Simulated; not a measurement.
# Li3SCl (model structure): what the settings do to the optical spectrum

Aim: to see which settings the spectrum of Li3SCl (model structure) depends on, and what each costs. The structure is a model built here, which may or may not match a known phase. It was built so: All Br replaced by Cl and O replaced by S in the Pm-3m structure of Li3BrO.

Main program and level: unnamed code; DFT, PBE, plane-wave PAW, default files, scalar-relativistic, independent-particle optical response without local fields.

Report form: the programs' logs are mostly left out.

## (1) The structure

Symmetry: Pm-3m, No. 221, cubic system. Conventional cell: a = 4.190 Å, b = 4.190 Å, c = 4.190 Å, α = 90.00°, β = 90.00°, γ = 90.00°. Cl has 12 Li at 2.96 Å nearest. Nearest to S lie 6 Li at 2.10 Å. Li has 2 S at 2.10 Å and 4 Cl at 2.96 Å and 8 Li at 2.96 Å nearest. All Br replaced by Cl and O replaced by S in the Pm-3m structure of Li3BrO. Farther neighbours and most contacts between anions are not listed.

## (2) Relaxation

The structure was built or cut out here, so it is relaxed before any spectrum is computed.

This step: DFT, PBE, plane-wave PAW, default files, scalar-relativistic, relaxation.

Contents of input.yaml:

```yaml
crystal:
  lattice:
    - [4.19048842, 0.0, 0.0]
    - [0.0, 4.19048842, 0.0]
    - [0.0, 0.0, 4.19048842]
  atoms:
    - { symbol: Cl, position: [0.5, 0.5, 0.5] }
    - { symbol: S, position: [0.0, 0.0, 0.0] }
    - { symbol: Li, position: [0.0, 0.0, 0.5] }
    - { symbol: Li, position: [0.0, 0.5, 0.0] }
    - { symbol: Li, position: [0.5, 0.0, 0.0] }
kpoints:
  mp_grid: { grid: [5, 5, 5] }
scf:
  occupations: { method: fermi_dirac, width: 0.05 }
hamiltonian:
  xc: pbe
  pseudopotentials: { kind: paw }
output:
  forces: true
  stress: true
relax:
  f_tol: 0.02
  max_steps: 50
  cell: {}
```

Launch:

```
> dft run input.yaml --threads 2 --pin off --max-ram 5120MiB --backend cpu --events-out ev --progress --plain --runs-dir out
```

Wall time 4.5 s (2 threads of Arm Neoverse V1, shared host); peak memory 0.33 GiB.

Relaxation path:

| step | energy less that of the first step (eV) | largest force component (eV/Å) | pressure (GPa) | volume (Å³) |
| --- | --- | --- | --- | --- |
| 1 | 0.0000 | 0.0000 | 13.50 | 73.59 |
| 2 | -0.5583 | 0.0000 | 5.85 | 83.17 |
| 3 | -0.7571 | 0.0000 | 1.45 | 92.34 |
| 4 | -0.7750 | 0.0000 | 0.25 | 95.80 |
| 5 | -0.7756 | 0.0000 | 0.00 | 96.61 |
| 6* | -0.7782 | 0.0000 | 0.06 | 96.61 |
| 7 | -0.7782 | 0.0000 | 0.00 | 96.80 |
| 8* | -0.7782 | 0.0000 | 0.00 | 96.80 |

Relaxation steps marked * repeat the geometry before them on a plane-wave basis chosen anew for their cell, so energy and pressure can jump there.

The run keeps the 48 symmetry operations that it works with, so distortions that break them were not tested.

| conventional cell, symmetrised | before | after | change |
| --- | --- | --- | --- |
| a (Å) | 4.190 | 4.591 | +9.6 % |
| b (Å) | 4.190 | 4.591 | +9.6 % |
| c (Å) | 4.190 | 4.591 | +9.6 % |
| volume (Å³/atom) | 14.72 | 19.36 | +31.5 % |

The relaxation ends with a pressure of 0.00 GPa.

## (3) Spectrum

With the density converged, the vertical transitions are summed over the zone.

This step: DFT, PBE, plane-wave PAW, default files, scalar-relativistic, independent-particle optical response without local fields.

Contents of input.yaml:

```yaml
crystal:
  lattice:
    - [4.5914851977, 0.0, 0.0]
    - [0.0, 4.5914851977, 0.0]
    - [0.0, 0.0, 4.5914851977]
  atoms:
    - { symbol: Cl, position: [0.5, 0.5, 0.5] }
    - { symbol: S, position: [0.0, 0.0, 0.0] }
    - { symbol: Li, position: [0.0, 0.0, 0.5] }
    - { symbol: Li, position: [0.0, 0.5, 0.0] }
    - { symbol: Li, position: [0.5, 0.0, 0.0] }
kpoints:
  mp_grid: { grid: [5, 5, 5] }
scf:
  occupations: { method: fixed }
hamiltonian:
  xc: pbe
  pseudopotentials: { kind: paw }
output:
  optics:
    e_range: [0, 40]
    de: 0.05
    sigma: 0.1
    nscf_kmesh: { grid: [6, 6, 6] }
    bands: auto
```

Elapsed: 22 s, on 2 threads; peak memory 0.7 GiB.

This step gave:

- electronic dielectric constant ε∞, mean over x, y and z (by symmetry where fewer were run): 3.485
- absorption onset, first axis (α over 10⁴ cm⁻¹, or the direct gap if that lies higher): 4.162 eV
- main peak of Im epsilon, first axis: 7.927 eV
- centre of weight of the strongest loss peak in the window: 19.52 eV
- least direct gap on the mesh: 4.162 eV
- bands summed: 61
- spectra valid up to: 31.33 eV
- program's estimate of the k-sum error in Im epsilon: 0.08 %
- electrons in the f-sum: 16.03

The Im ε, any direction has structure finer than the step of the table below, so its rows give means over 1 eV, whole bins alone (the curve runs from 0 to 30.2 eV). Peaks (eV: height): 5.6: 6.31, 6.8: 5.23, 7.9: 6.64, 10.1: 4.51, 11.8: 1.83.

Table of Im ε, any direction by photon energy; means over each step:

| photon energy (eV) | Im ε, any direction |
| --- | --- |
| 3 | 0 |
| 4 | 0.217 |
| 5 | 3.01 |
| 6 | 3.46 |
| 7 | 4.42 |
| 8 | 5.51 |
| 9 | 3.26 |
| 10 | 3.47 |
| 11 | 1.69 |
| 12 | 1.48 |
| 13 | 0.893 |
| 14 | 0.822 |
| 15 | 0.638 |
| 16 | 0.480 |
| 17 | 0.602 |
| 18 | 0.663 |
| 19 | 0.434 |
| 20 | 0.193 |
| 21 | 0.114 |
| 22 | 0.1000 |
| 23 | 0.0762 |
| 24 | 0.0800 |
| 25 | 0.0502 |
| 26 | 0.0418 |
| 27 | 0.0278 |
| 28 | 0.0294 |
| 29 | 0.0160 |

## (4) Denser mesh, 8×8×8

A change of the response mesh tests the sum over the zone.

input.yaml, as its differences from that of step 3:

```diff
@@ -23,3 +23,3 @@
     sigma: 0.1
-    nscf_kmesh: { grid: [6, 6, 6] }
+    nscf_kmesh: { grid: [8, 8, 8] }
     bands: auto
```

Elapsed: 27 s, on 2 threads; peak memory 0.8 GiB.

Numbers from this step:

```
program's estimate of the k-sum error in Im epsilon : 0.04 %
```

The Im ε has structure finer than the step of the table below, so its rows give means over 1 eV, whole bins alone (the curve runs from 0 to 30.2 eV). Peaks (eV: height): base run 5.6: 6.31, 6.8: 5.23, 7.9: 6.64, 10.1: 4.51, 11.8: 1.83; denser mesh, 8×8×8 5.6: 6.31, 6.8: 5.22, 7.9: 6.64, 10.1: 4.51, 11.8: 1.83.

The runs together. The Im ε by photon energy; means over each step:

| photon energy (eV) | base run | denser mesh, 8×8×8 |
| --- | --- | --- |
| 3 | 0 | 0 |
| 4 | 0.217 | 0.217 |
| 5 | 3.01 | 3.01 |
| 6 | 3.46 | 3.46 |
| 7 | 4.42 | 4.42 |
| 8 | 5.51 | 5.51 |
| 9 | 3.26 | 3.26 |
| 10 | 3.47 | 3.48 |
| 11 | 1.69 | 1.69 |
| 12 | 1.48 | 1.48 |
| 13 | 0.893 | 0.893 |
| 14 | 0.822 | 0.822 |
| 15 | 0.638 | 0.638 |
| 16 | 0.480 | 0.480 |
| 17 | 0.602 | 0.602 |
| 18 | 0.663 | 0.663 |
| 19 | 0.434 | 0.434 |
| 20 | 0.193 | 0.193 |
| 21 | 0.114 | 0.114 |
| 22 | 0.1000 | 0.1000 |
| 23 | 0.0762 | 0.0763 |
| 24 | 0.0800 | 0.0801 |
| 25 | 0.0502 | 0.0503 |
| 26 | 0.0418 | 0.0418 |
| 27 | 0.0278 | 0.0278 |
| 28 | 0.0294 | 0.0294 |
| 29 | 0.0160 | 0.0160 |

ε∞ stays at 3.48, the least direct gap stays at 4.16 eV, the onset stays at 4.16 eV and the main peak stays at 7.93 eV, at about the same cost.

## (5) A changed input

In this try the input is made faulty on purpose, to show what that does.

input.yaml, as its differences from that of step 4:

```diff
@@ -15,2 +15,3 @@
   occupations: { method: fixed }
+  max_iter: 60
 hamiltonian:
@@ -22,4 +23,5 @@
     de: 0.05
-    sigma: 0.1
-    nscf_kmesh: { grid: [8, 8, 8] }
+    sigma: 0.02
+    nscf_kmesh: { grid: [2, 2, 2] }
     bands: auto
+    kdotp_interpolation: "off"
```

Elapsed: 4.3 s, on 2 threads; peak memory 0.3 GiB.

The run finished. A setting was moved off its sound value on purpose, so it serves as a test and not as the result.

The fault put into the input: a coarse mesh summed at its points with narrow lines (output.optics.kdotp_interpolation = "off", output.optics.nscf_kmesh.grid = [2, 2, 2] and output.optics.sigma = 0.02).

The base run's input doesn't have this fault.

ε∞ goes from 3.48 to 3.87, the least direct gap stays at 4.16 eV and the centre of weight of the strongest loss peak goes from 19.5 to 20.0 eV, in 19 % of the base run's time. The lines are 0.02 eV wide here and 0.1 eV there, which moves peaks by itself.

The Im ε has structure finer than the step of the table below, so its rows give means over 0.5 eV, whole bins alone (the curve runs from 0 to 30.2 eV). Peaks (eV: height): sound run 5.60: 6.31, 6.80: 5.23, 7.90: 6.64, 10.10: 4.51, 11.80: 1.83; this run 6.70: 32.9, 7.50: 69.5, 8.20: 26.4, 9.90: 14.7, 10.10: 25.2, 10.50: 18.5, 13.10: 25.2.

The runs together. Im ε against photon energy; means over each step:

| photon energy (eV) | sound run | this run |
| --- | --- | --- |
| 3.5 | 0 | 0 |
| 4.0 | 0.0749 | 0.317 |
| 4.5 | 1.12 | 2.64 |
| 5.0 | 2.71 | 0.0488 |
| 5.5 | 5.57 | 0.00265 |
| 6.0 | 3.12 | 2.0e-4 |
| 6.5 | 2.78 | 5.35 |
| 7.0 | 4.77 | 1.69 |
| 7.5 | 4.74 | 14.1 |
| 8.0 | 5.89 | 4.18 |
| 8.5 | 4.70 | 1.49 |
| 9.0 | 3.23 | 2.83 |
| 9.5 | 2.35 | 0.0403 |
| 10.0 | 3.84 | 8.62 |
| 10.5 | 3.08 | 8.76 |
| 11.0 | 1.57 | 0.580 |
| 11.5 | 1.15 | 0.150 |
| 12.0 | 1.63 | 0.780 |
| 12.5 | 1.19 | 0.844 |
| 13.0 | 0.828 | 5.10 |
| 13.5 | 0.881 | 0.0379 |
| 14.0 | 0.834 | 0 |
| 14.5 | 0.711 | 0.391 |
| 15.0 | 0.650 | 0.174 |
| 15.5 | 0.549 | 0.404 |
| 16.0 | 0.467 | 0.986 |
| 16.5 | 0.487 | 1.71 |
| 17.0 | 0.619 | 0.533 |
| 17.5 | 0.674 | 0.386 |
| 18.0 | 0.674 | 0.453 |
| 18.5 | 0.587 | 0.618 |
| 19.0 | 0.427 | 0.895 |
| 19.5 | 0.297 | 0.202 |
| 20.0 | 0.183 | 0.360 |
| 20.5 | 0.131 | 0.0155 |
| 21.0 | 0.110 | 0.0601 |
| 21.5 | 0.104 | 0.165 |
| 22.0 | 0.102 | 0.296 |
| 22.5 | 0.0864 | 0.125 |
| 23.0 | 0.0779 | 0.219 |
| 23.5 | 0.0745 | 0.0644 |
| 24.0 | 0.0857 | 0.0288 |
| 24.5 | 0.0634 | 0.0249 |
| 25.0 | 0.0491 | 0.0969 |
| 25.5 | 0.0470 | 0.00814 |
| 26.0 | 0.0415 | 0.0215 |
| 26.5 | 0.0335 | 0.0252 |
| 27.0 | 0.0271 | 0.00175 |
| 27.5 | 0.0287 | 0.00916 |
| 28.0 | 0.0327 | 0.00871 |
| 28.5 | 0.0196 | 0.0148 |
| 29.0 | 0.0156 | 0.0579 |
| 29.5 | 0.0152 | 0.00879 |

## (6) Bands of the ground state alone

Against step 3, at the same geometry, the band count changes.

How many empty bands does the window need?

input.yaml, as its differences from that of step 5:

```diff
@@ -15,3 +15,3 @@
   occupations: { method: fixed }
-  max_iter: 60
+  n_extra_bands: 9
 hamiltonian:
@@ -23,5 +23,4 @@
     de: 0.05
-    sigma: 0.02
-    nscf_kmesh: { grid: [2, 2, 2] }
-    bands: auto
-    kdotp_interpolation: "off"
+    sigma: 0.1
+    nscf_kmesh: { grid: [6, 6, 6] }
+    bands: scf
```

It took 11 s on 2 threads; peak memory 0.49 GiB; 21 s of CPU time.

Read-outs, printed or worked out from the files:

| Quantity | Value |
| --- | --- |
| electronic dielectric constant ε∞, mean over x, y and z (by symmetry where fewer were run) | 3.209 |
| main peak of Im epsilon, first axis | 7.929 eV |
| bands summed | 20 |
| spectra valid up to | 9.910 eV |
| program's estimate of the k-sum error in Im epsilon | 0.3 % |
| electrons in the f-sum | 9.565 |

The runs together. Im ε against photon energy; read off at these points:

| photon energy (eV) | base run | bands of the ground state alone |
| --- | --- | --- |
| 3.0 | 0 | 0 |
| 4.0 | 0.00221 | 0.00222 |
| 5.0 | 2.54 | 2.54 |
| 5.6 | 6.31 | 6.31 |
| 6.0 | 2.88 | 2.88 |
| 6.8 | 5.23 | 5.23 |
| 7.0 | 4.85 | 4.85 |
| 8.0 | 6.38 | 6.39 |
| 9.0 | 3.09 | 3.09 |
| 10.0 | 3.97 | - |
| 11.0 | 1.51 | - |
| 11.8 | 1.83 | - |
| 12.0 | 1.64 | - |
| 13.0 | 0.792 | - |
| 14.0 | 0.830 | - |
| 15.0 | 0.662 | - |
| 16.0 | 0.468 | - |
| 17.0 | 0.614 | - |
| 18.0 | 0.651 | - |
| 19.0 | 0.417 | - |
| 20.0 | 0.173 | - |
| 21.0 | 0.105 | - |
| 22.0 | 0.101 | - |
| 23.0 | 0.0818 | - |
| 24.0 | 0.0883 | - |
| 25.0 | 0.0491 | - |
| 26.0 | 0.0407 | - |
| 27.0 | 0.0274 | - |
| 28.0 | 0.0364 | - |
| 29.0 | 0.0150 | - |
| 30.0 | 0.0118 | - |

ε∞ goes from 3.48 to 3.21, the least direct gap stays at 4.16 eV, the onset stays at 4.16 eV and the main peak stays at 7.93 eV, in 49 % of the base run's time. This run lacks the estimate for the higher bands; the summed bands alone gave 3.48 in the other.

## (7) Cutoff, 250 eV

The plane-wave cutoff bounds the basis of the wave functions.

input.yaml, as its differences from that of step 6:

```diff
@@ -15,3 +15,2 @@
   occupations: { method: fixed }
-  n_extra_bands: 9
 hamiltonian:
@@ -19,2 +18,4 @@
   pseudopotentials: { kind: paw }
+basis:
+  ecutwfc: 250
 output:
@@ -25,2 +26,2 @@
     nscf_kmesh: { grid: [6, 6, 6] }
-    bands: scf
+    bands: auto
```

The job ended after 16 s (2 threads; peak memory 0.67 GiB; 32 s of CPU time).

Numbers from this step:

| Quantity | Value |
| --- | --- |
| electronic dielectric constant ε∞, mean over x, y and z (by symmetry where fewer were run) | 3.484 |
| absorption onset, first axis (α over 10⁴ cm⁻¹, or the direct gap if that lies higher) | 4.160 eV |
| main peak of Im epsilon, first axis | 7.930 eV |
| centre of weight of the strongest loss peak in the window | 19.56 eV |
| least direct gap on the mesh | 4.160 eV |
| bands summed | 61 |
| spectra valid up to | 31.39 eV |
| program's estimate of the k-sum error in Im epsilon | 0.08 % |
| electrons in the f-sum | 16.10 |

The runs together. The Im ε by photon energy; read off at these points:

| photon energy (eV) | base run | cutoff, 250 eV |
| --- | --- | --- |
| 3.50 | 0 | 0 |
| 4.00 | 0.00221 | 0.00240 |
| 4.50 | 1.13 | 1.14 |
| 5.00 | 2.54 | 2.55 |
| 5.50 | 6.00 | 6.03 |
| 5.60 | 6.31 | 6.33 |
| 6.00 | 2.88 | 2.89 |
| 6.50 | 2.15 | 2.10 |
| 6.80 | 5.23 | 5.23 |
| 7.00 | 4.85 | 4.87 |
| 7.50 | 4.72 | 4.65 |
| 7.90 | 6.64 | 6.64 |
| 8.00 | 6.38 | 6.42 |
| 8.50 | 4.85 | 4.78 |
| 9.00 | 3.09 | 3.08 |
| 9.50 | 2.09 | 1.98 |
| 10.00 | 3.97 | 3.71 |
| 10.10 | 4.51 | 4.39 |
| 10.50 | 3.01 | 3.13 |
| 11.00 | 1.51 | 1.54 |
| 11.50 | 1.02 | 0.972 |
| 11.80 | 1.83 | 1.67 |
| 12.00 | 1.64 | 1.71 |
| 12.50 | 1.24 | 1.29 |
| 13.00 | 0.792 | 0.745 |
| 13.50 | 0.857 | 0.870 |
| 14.00 | 0.830 | 0.836 |
| 14.50 | 0.716 | 0.716 |
| 15.00 | 0.662 | 0.663 |
| 15.50 | 0.551 | 0.548 |
| 16.00 | 0.468 | 0.454 |
| 16.50 | 0.490 | 0.462 |
| 17.00 | 0.614 | 0.572 |
| 17.50 | 0.613 | 0.598 |
| 18.00 | 0.651 | 0.689 |
| 18.50 | 0.590 | 0.597 |
| 19.00 | 0.417 | 0.447 |
| 19.50 | 0.295 | 0.312 |
| 20.00 | 0.173 | 0.178 |
| 20.50 | 0.128 | 0.130 |
| 21.00 | 0.105 | 0.108 |
| 21.50 | 0.103 | 0.105 |
| 22.00 | 0.101 | 0.104 |
| 22.50 | 0.0857 | 0.0907 |
| 23.00 | 0.0818 | 0.0863 |
| 23.50 | 0.0720 | 0.0719 |
| 24.00 | 0.0883 | 0.0871 |
| 24.50 | 0.0617 | 0.0663 |
| 25.00 | 0.0491 | 0.0521 |
| 25.50 | 0.0473 | 0.0473 |
| 26.00 | 0.0407 | 0.0437 |
| 26.50 | 0.0330 | 0.0370 |
| 27.00 | 0.0274 | 0.0299 |
| 27.50 | 0.0285 | 0.0290 |
| 28.00 | 0.0364 | 0.0370 |
| 28.50 | 0.0193 | 0.0199 |
| 29.00 | 0.0150 | 0.0168 |
| 29.50 | 0.0160 | - |
| 30.00 | 0.0118 | - |

ε∞ stays at 3.48, the least direct gap stays at 4.16 eV, the onset stays at 4.16 eV and the main peak stays at 7.93 eV, in 74 % of the base run's time.

## (8) Sum at the mesh points, shifted, 6×6×6

Without k·p interpolation the sum runs over the mesh points alone, as most programs do it; it is cheaper and noisier.

input.yaml, as its differences from that of step 7:

```diff
@@ -18,4 +18,2 @@
   pseudopotentials: { kind: paw }
-basis:
-  ecutwfc: 250
 output:
@@ -25,3 +23,4 @@
     sigma: 0.1
-    nscf_kmesh: { grid: [6, 6, 6] }
+    nscf_kmesh: { grid: [6, 6, 6], shift: [0.5, 0.5, 0.5] }
+    kdotp_interpolation: "off"
     bands: auto
```

It took 4.4 s on 2 threads; peak memory 0.31 GiB; 8.2 s of CPU time.

Numbers from this step:

```
electronic dielectric constant ε∞, mean over x, y and z (by symmetry where fewer were run) : 3.485
centre of weight of the strongest loss peak in the window                                  : 19.63 eV
least direct gap on the mesh                                                               : 4.521 eV
bands summed                                                                               : 55
spectra valid up to                                                                        : 30.16 eV
electrons in the f-sum                                                                     : 15.79
```

The sum runs over mesh points 0.23 Å⁻¹ apart with no interpolation, so peaks are partly noise of the mesh and static values carry its error.

The runs together. The Im ε by photon energy; read off at these points:

| photon energy (eV) | base run | sum at the mesh points, shifted, 6×6×6 |
| --- | --- | --- |
| 3.50 | 0 | 0 |
| 4.00 | 0.00221 | 0 |
| 4.50 | 1.13 | 2.54 |
| 5.00 | 2.54 | 0.570 |
| 5.40 | 5.37 | 10.9 |
| 5.50 | 6.00 | 10.1 |
| 5.60 | 6.31 | 8.74 |
| 6.00 | 2.88 | 1.70 |
| 6.50 | 2.15 | 3.52 |
| 6.80 | 5.23 | 5.01 |
| 6.90 | 5.17 | 7.89 |
| 7.00 | 4.85 | 6.18 |
| 7.50 | 4.72 | 7.22 |
| 7.90 | 6.64 | 6.46 |
| 8.00 | 6.38 | 5.40 |
| 8.50 | 4.85 | 5.93 |
| 9.00 | 3.09 | 4.62 |
| 9.50 | 2.09 | 1.72 |
| 10.00 | 3.97 | 3.38 |
| 10.10 | 4.51 | 3.56 |
| 10.50 | 3.01 | 3.95 |
| 11.00 | 1.51 | 1.25 |
| 11.50 | 1.02 | 0.847 |
| 11.80 | 1.83 | 2.08 |
| 12.00 | 1.64 | 1.46 |
| 12.50 | 1.24 | 1.06 |
| 13.00 | 0.792 | 0.808 |
| 13.50 | 0.857 | 1.25 |
| 14.00 | 0.830 | 0.774 |
| 14.50 | 0.716 | 0.581 |
| 15.00 | 0.662 | 0.783 |
| 15.50 | 0.551 | 0.637 |
| 16.00 | 0.468 | 0.380 |
| 16.50 | 0.490 | 0.803 |
| 17.00 | 0.614 | 0.554 |
| 17.50 | 0.613 | 0.870 |
| 18.00 | 0.651 | 0.903 |
| 18.50 | 0.590 | 0.655 |
| 19.00 | 0.417 | 0.518 |
| 19.50 | 0.295 | 0.328 |
| 20.00 | 0.173 | 0.181 |
| 20.50 | 0.128 | 0.132 |
| 21.00 | 0.105 | 0.152 |
| 21.50 | 0.103 | 0.0880 |
| 22.00 | 0.101 | 0.111 |
| 22.50 | 0.0857 | 0.0826 |
| 23.00 | 0.0818 | 0.0997 |
| 23.50 | 0.0720 | 0.0992 |
| 24.00 | 0.0883 | 0.0662 |
| 24.50 | 0.0617 | 0.0307 |
| 25.00 | 0.0491 | 0.0297 |
| 25.50 | 0.0473 | 0.0382 |
| 26.00 | 0.0407 | 0.0324 |
| 26.50 | 0.0330 | 0.0257 |
| 27.00 | 0.0274 | 0.0269 |
| 27.50 | 0.0285 | 0.0460 |
| 28.00 | 0.0364 | 0.0334 |
| 28.50 | 0.0193 | - |
| 29.00 | 0.0150 | - |
| 29.50 | 0.0160 | - |
| 30.00 | 0.0118 | - |

ε∞ hardly moves (3.485 to 3.485), the least direct gap goes from 4.16 to 4.52 eV and the centre of weight of the strongest loss peak goes from 19.5 to 19.6 eV, in 20 % of the base run's time.

## (9) The ladder

Missteps, static runs and runs along another axis are left out of this table.

Times are for 2 threads of Arm Neoverse V1, shared host. Results by setting:

| no. | run | electronic dielectric constant ε∞, mean over x, y and z (by symmetry where fewer were run) | least direct gap on the mesh (eV) | time | memory (GiB) |
| --- | --- | --- | --- | --- | --- |
| 1 | spectrum | 3.485 | 4.162 | 22 s | 0.7 |
| 2 | denser mesh, 8×8×8 | 3.485 | 4.162 | 27 s | 0.8 |
| 3 | bands of the ground state alone | 3.209 | 4.162 | 11 s | 0.49 |
| 4 | cutoff, 250 eV | 3.484 | 4.160 | 16 s | 0.67 |
| 5 | sum at the mesh points, shifted, 6×6×6 (k not converged) | 3.485 | 4.521 | 4.4 s | 0.31 |

## (10) Summary of results

* electronic dielectric constant ε∞, mean over x, y and z (by symmetry where fewer were run) (independent particles): 3.48
* absorption onset, first axis (α over 10⁴ cm⁻¹, or the direct gap if that lies higher): 4.16 eV
* main peak of Im epsilon, first axis: 7.93 eV
* centre of weight of the strongest loss peak in the window, first axis: 19.5 eV

In words: ε∞, missteps apart, moves most in “bands of the ground state alone” (-8 %). It changes by under 1 % in “cutoff, 250 eV”, “sum at the mesh points, shifted, 6×6×6” and “denser mesh, 8×8×8”. Absorption passes 10⁴ cm⁻¹ from the direct gap on, 4.16 eV, in the ultraviolet, so the visible is passed. Across the runs of step 9 the electronic dielectric constant ε∞, mean over x, y and z (by symmetry where fewer were run) runs from 3.21 (bands of the ground state alone) to 3.49 (sum at the mesh points, shifted, 6×6×6 (k not converged)), while the wall time spans a factor of 6.1. Excitons and phonon-assisted transitions are missing, and so are local fields; PBE gaps are as a rule too small, which pulls the onset down and ε∞ up. In the base run ε includes the program's bounded estimate of what the bands above those summed add. The cell grew by 32 % in the relaxation, which can come from the guessed start or, where layers or molecules are weakly bound, from the missing dispersion term; a larger cell lowers ε.

[Logs are printed without paths, hosts, clocks, repeated set-up lines and the standing remarks that a program may print on its own settings, such as how far it seeks lower states.]

[Hosts, paths, dates, database ids (printed as entryN), source tags and the programs' standing remarks are cut or masked in the printed files.]
